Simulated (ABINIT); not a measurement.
**A GW run on SnS (Pnma) in ABINIT, with inputs changed**

What do changed inputs do to GW on SnS (Pnma)?

Method: PBE and many-body steps on it, plane waves, in ABINIT 10.8.3.

Report form: the programs' logs are mostly left out.

### Step 1. The starting structure

It takes space group Pnma (No. 62, orthorhombic). The conventional cell has a = 11.200 Å, b = 3.987 Å, c = 4.334 Å, α = 90.00°, β = 90.00°, γ = 90.00°. Sn has 3 S at 2.63 to 2.67 Å nearest. Nearest to S lie 3 Sn at 2.63 to 2.67 Å. Farther neighbours and most contacts between anions are not listed.

The cell and positions come from the Crystallography Open Database and are kept as given unless a step says otherwise.

### Step 2. Screening, 1×4×2 mesh, 159 bands, screening to 108.8 eV

This step: ABINIT 10.8.3; RPA screening on PBE, plane waves, norm-conserving pseudopotentials.

The RPA dielectric matrix is built and inverted for each q.

The input, run.abi:

```
acell 3*1.0 Angstrom
rprim 
  11.200000000000 0.000000000000 0.000000000000
  0.000000000000 3.987000000000 0.000000000000
  0.000000000000 0.000000000000 4.334000000000
ntypat 2
znucl 50 16
natom 8
typat 1 1 1 1 2 2 2 2
xred 
  0.119400000000 0.250000000000 0.119800000000
  0.380600000000 0.750000000000 0.619800000000
  0.619400000000 0.250000000000 0.380200000000
  0.880600000000 0.750000000000 0.880200000000
  0.850800000000 0.250000000000 0.479300000000
  0.649200000000 0.750000000000 0.979300000000
  0.350800000000 0.250000000000 0.020700000000
  0.149200000000 0.750000000000 0.520700000000
pp_dirpath "pseudos"
pseudos "Sn.upf, S.upf"
ecut 32
ngkpt 1 4 2
nshiftk 1
shiftk 0 0 0
kptopt 1
chksymbreak 0
istwfk *1
occopt 1
irdwfk 1
optdriver 3
nband 159
ecuteps 4
inclvkb 2
awtr 1
symchi 1
indata_prefix "in"
outdata_prefix "out"
tmpdata_prefix "tmp"
```

Started as:

```console
$ OMP_NUM_THREADS=1 mpirun -n 16 abinit run.abi > log
```

Elapsed: 2.1 min, on 16 MPI ranks of Arm Neoverse N1, shared host; peak memory 8.8 GiB; 33 min of CPU time.

This step gave:

| Quantity | Value |
| --- | --- |
| ε∞ with local fields, on this mesh, along the program's q direction | 13.79 |
| the same without local fields | 15.91 |
| plasma frequency | 23.87 eV |
| plane waves in the screening matrix | 495 |

Local fields lower ε∞ by 13 %. On a Γ-centred mesh this coarse the value itself is usually too large, while a short band sum pulls it down.

### Step 3. Base

The self-energy is evaluated for the states that the input lists, and the levels follow from it, in one-shot runs by the linearised quasiparticle equation.

This step: G0W0 on PBE, plane waves, norm-conserving pseudopotentials.

run.abi: that of step 2 with these lines changed.

```diff
@@ -29,8 +29,19 @@
 irdwfk 1
-optdriver 3
+optdriver 4
 nband 159
+gwcalctyp 0
+ecutsigx 32
+symsigma 1
+nkptgw 3
+kptgw 
+  0.0000000000 0.0000000000 0.5000000000
+  0.0000000000 0.0000000000 0.0000000000
+  0.0000000000 0.2500000000 0.0000000000
+bdgw 
+  39 42
+  39 42
+  39 42
 ecuteps 4
-inclvkb 2
-awtr 1
-symchi 1
+irdscr 1
+ppmodel 1
 indata_prefix "in"
```

The job ended after 25 s (16 MPI ranks; peak memory 4.7 GiB).

This step gave:

| Item | Value |
| --- | --- |
| G0W0 gap on the points computed | 1.155 eV |
| starting gap on the mesh | 1.016 eV |
| k of the valence top | 0, 0, 0.5 |
| k of the conduction bottom | 0, 0, 0 |
| Z at the valence top | 0.781 |
| Z at the conduction bottom | 0.794 |
| least direct G0W0 gap on the computed points | 1.667 eV |

The gap on the mesh goes from 1.02 eV to 1.15 eV, a correction of +0.14 eV.

### Step 4. Smaller part of the screening matrix

run.abi: that of step 3 with these lines changed.

```diff
@@ -43,3 +43,3 @@
   39 42
-ecuteps 4
+ecuteps 1
 irdscr 1
```

Run time: 13 s. Hardware: 16 MPI ranks; peak memory 4.2 GiB.

Numbers from this step:

```yaml
g0w0_gap_on_the_points_computed: 0.9910 eV
starting_gap_on_the_mesh: 1.016 eV
k_of_the_valence_top: 0, 0, 0.5
k_of_the_conduction_bottom: 0, 0, 0
z_at_the_valence_top: 0.798
z_at_the_conduction_bottom: 0.802
least_direct_g0w0_gap_on_the_computed_points: 1.487 eV
```

### Step 5. Scissors in G

run.abi: that of step 4 with these lines changed.

```diff
@@ -43,5 +43,6 @@
   39 42
-ecuteps 1
+ecuteps 4
 irdscr 1
 ppmodel 1
+mbpt_sciss 1.0 eV
 indata_prefix "in"
```

Run time: 34 s. Hardware: 16 MPI ranks; peak memory 5.6 GiB.

This step gave:

* G0W0 gap on the points computed: 1.247 eV
* starting gap on the mesh: 1.016 eV
* k of the valence top: 0, 0, 0.5
* k of the conduction bottom: 0, 0, 0
* Z at the valence top: 0.785
* Z at the conduction bottom: 0.796
* least direct G0W0 gap on the computed points: 1.765 eV

### Step 6. Exchange cutoff

run.abi: that of step 5 with these lines changed.

```diff
@@ -32,3 +32,3 @@
 gwcalctyp 0
-ecutsigx 32
+ecutsigx 64
 symsigma 1
@@ -46,3 +46,2 @@
 ppmodel 1
-mbpt_sciss 1.0 eV
 indata_prefix "in"
```

Wall time 37 s (16 MPI ranks); peak memory 7.7 GiB.

Numbers from this step:

| Property | Result |
| --- | --- |
| G0W0 gap on the points computed | 1.156 eV |
| starting gap on the mesh | 1.016 eV |
| k of the valence top | 0, 0, 0.5 |
| k of the conduction bottom | 0, 0, 0 |
| Z at the valence top | 0.781 |
| Z at the conduction bottom | 0.794 |
| least direct G0W0 gap on the computed points | 1.667 eV |

### Step 7. Broadening of the poles

run.abi: that of step 6 with these lines changed.

```diff
@@ -32,3 +32,3 @@
 gwcalctyp 0
-ecutsigx 64
+ecutsigx 32
 symsigma 1
@@ -46,2 +46,3 @@
 ppmodel 1
+zcut 0.5 eV
 indata_prefix "in"
```

Elapsed: 35 s, on 16 MPI ranks; peak memory 5.6 GiB; 9.2 min of CPU time.

This step gave:

- G0W0 gap on the points computed: 1.155 eV
- starting gap on the mesh: 1.016 eV
- k of the valence top: 0, 0, 0.5
- k of the conduction bottom: 0, 0, 0
- least direct G0W0 gap on the computed points: 1.667 eV

Against G0W0 in ABINIT (1×4×2 mesh, 159 bands, screening to 108.8 eV, Godby-Needs plasmon pole), the gap moves by +0.000 eV.

### Step 8. Point off the mesh

run.abi: that of step 7 with these lines changed.

```diff
@@ -34,11 +34,7 @@
 symsigma 1
-nkptgw 3
+nkptgw 1
 kptgw 
-  0.0000000000 0.0000000000 0.5000000000
-  0.0000000000 0.0000000000 0.0000000000
-  0.0000000000 0.2500000000 0.0000000000
+  0.137 0.291 0
 bdgw 
-  39 42
-  39 42
-  39 42
+  40 41
 ecuteps 4
@@ -46,3 +42,2 @@
 ppmodel 1
-zcut 0.5 eV
 indata_prefix "in"
```

It took 4.3 s on 16 MPI ranks; peak memory 0.7 GiB.

The run stopped with an error after 4.3 s.

The program's words: k-point [ 1.3700E-01,  2.9100E-01,  0.0000E+00]  not in the list of k points treated in the preparatory SCF run. Change kptgw, or shiftk of previous run.

The fault put into this input: point off the mesh.

### Step 9. Exchange cutoff of one hartree

run.abi: that of step 8 with these lines changed.

```diff
@@ -32,9 +32,13 @@
 gwcalctyp 0
-ecutsigx 32
+ecutsigx 1
 symsigma 1
-nkptgw 1
+nkptgw 3
 kptgw 
-  0.137 0.291 0
+  0.0000000000 0.0000000000 0.5000000000
+  0.0000000000 0.0000000000 0.0000000000
+  0.0000000000 0.2500000000 0.0000000000
 bdgw 
-  40 41
+  39 42
+  39 42
+  39 42
 ecuteps 4
```

The job ended after 9.8 s (16 MPI ranks; peak memory 2.7 GiB; 2.6 min of CPU time).

The run ended normally, though the input holds a fault or crude settings.

The fault put into this input: exchange cutoff of one hartree. It printed a gap of 0.04 eV, an artefact of the input.

### Step 10. The runs together

Times are wall times on 16 MPI ranks of Arm Neoverse N1, shared host, good to a factor of about two. A run's time includes the screening step that it read.

| run | mesh | bands | screening cutoff (eV) | DFT gap (eV) | gap on the mesh (eV) | direct (eV) | ε∞ used | time |
| --- | --- | --- | --- | --- | --- | --- | --- | --- |
| base | 1×4×2 | 159 | 108.8 | 1.016 | 1.155 | 1.667 | 13.79 | 2.5 min |
| smaller part of the screening matrix | 1×4×2 | 159 | 27.2 | 1.016 | 0.991 | 1.487 | 13.79 | 2.3 min |
| scissors in G | 1×4×2 | 159 | 108.8 | 1.016 | 1.247 | 1.765 | 13.79 | 2.7 min |
| exchange cutoff | 1×4×2 | 159 | 108.8 | 1.016 | 1.156 | 1.667 | 13.79 | 2.7 min |
| broadening of the poles | 1×4×2 | 159 | 108.8 | 1.016 | 1.155 | 1.667 | 13.79 | 2.7 min |

### Step 11. What came out

```
base                                 : 1.155 eV
smaller part of the screening matrix : 0.991 eV
scissors in G                        : 1.247 eV
exchange cutoff                      : 1.156 eV
broadening of the poles              : 1.155 eV
known limits                         : not at the basis limit; exchange with frozen shells missing; no spin-orbit coupling; coarse k mesh
```

**Reading.** Smaller part of the screening matrix: −0.164 eV against base (keys changed: ecuteps). Scissors in G: +0.092 eV against base (keys changed: mbpt_sciss). Exchange cutoff: +0.001 eV against base (keys changed: ecutsigx). Broadening of the poles: no change against base (keys changed: zcut). Bands and cutoff are finite, so the gap is not at the basis limit. The miss can reach some tenths of an eV and take either sign; the mesh is an error of its own. In the G0W0 runs levels were corrected at 3 k points alone, so a gap called «on the mesh» is the least over those, and an edge elsewhere would be missed. The 1×4×2 mesh is coarse for this cell, which bears on the long-range parts of exchange and screening. The norm-conserving file of at least one element keeps a d shell over frozen s and p shells of the same row. Exchange with those shells is missing from the self-energy, an error of 0.3 to 0.9 eV in cases checked, whose sign depends on which edge lies on those atoms. The many-body steps are scalar-relativistic: spin-orbit coupling is not in them.

[Paths, hosts, dates, memory and timing lines, banners, echoed tables and standing remarks are left out of the program output.]

[Logs are printed without paths, hosts, clocks, repeated set-up lines and the standing remarks that a program may print on its own settings, such as how far it seeks lower states.]

[Runs of the session that timed out or met a known fault of the program may be left out.]

[Hosts, paths, dates, database ids (printed as entryN), source tags and the programs' standing remarks are cut or masked in the printed files.]

[G0W0 gaps are taken among the corrected bands and points alone; a level outside them can change the order at an edge.]

[Where the unnamed code stands beside ABINIT at settings called matched, ABINIT's density can come from a denser mesh and the files from another edition; pairs whose starting gaps differed by over 0.03 eV were left out, so agreement reads better than it is.]
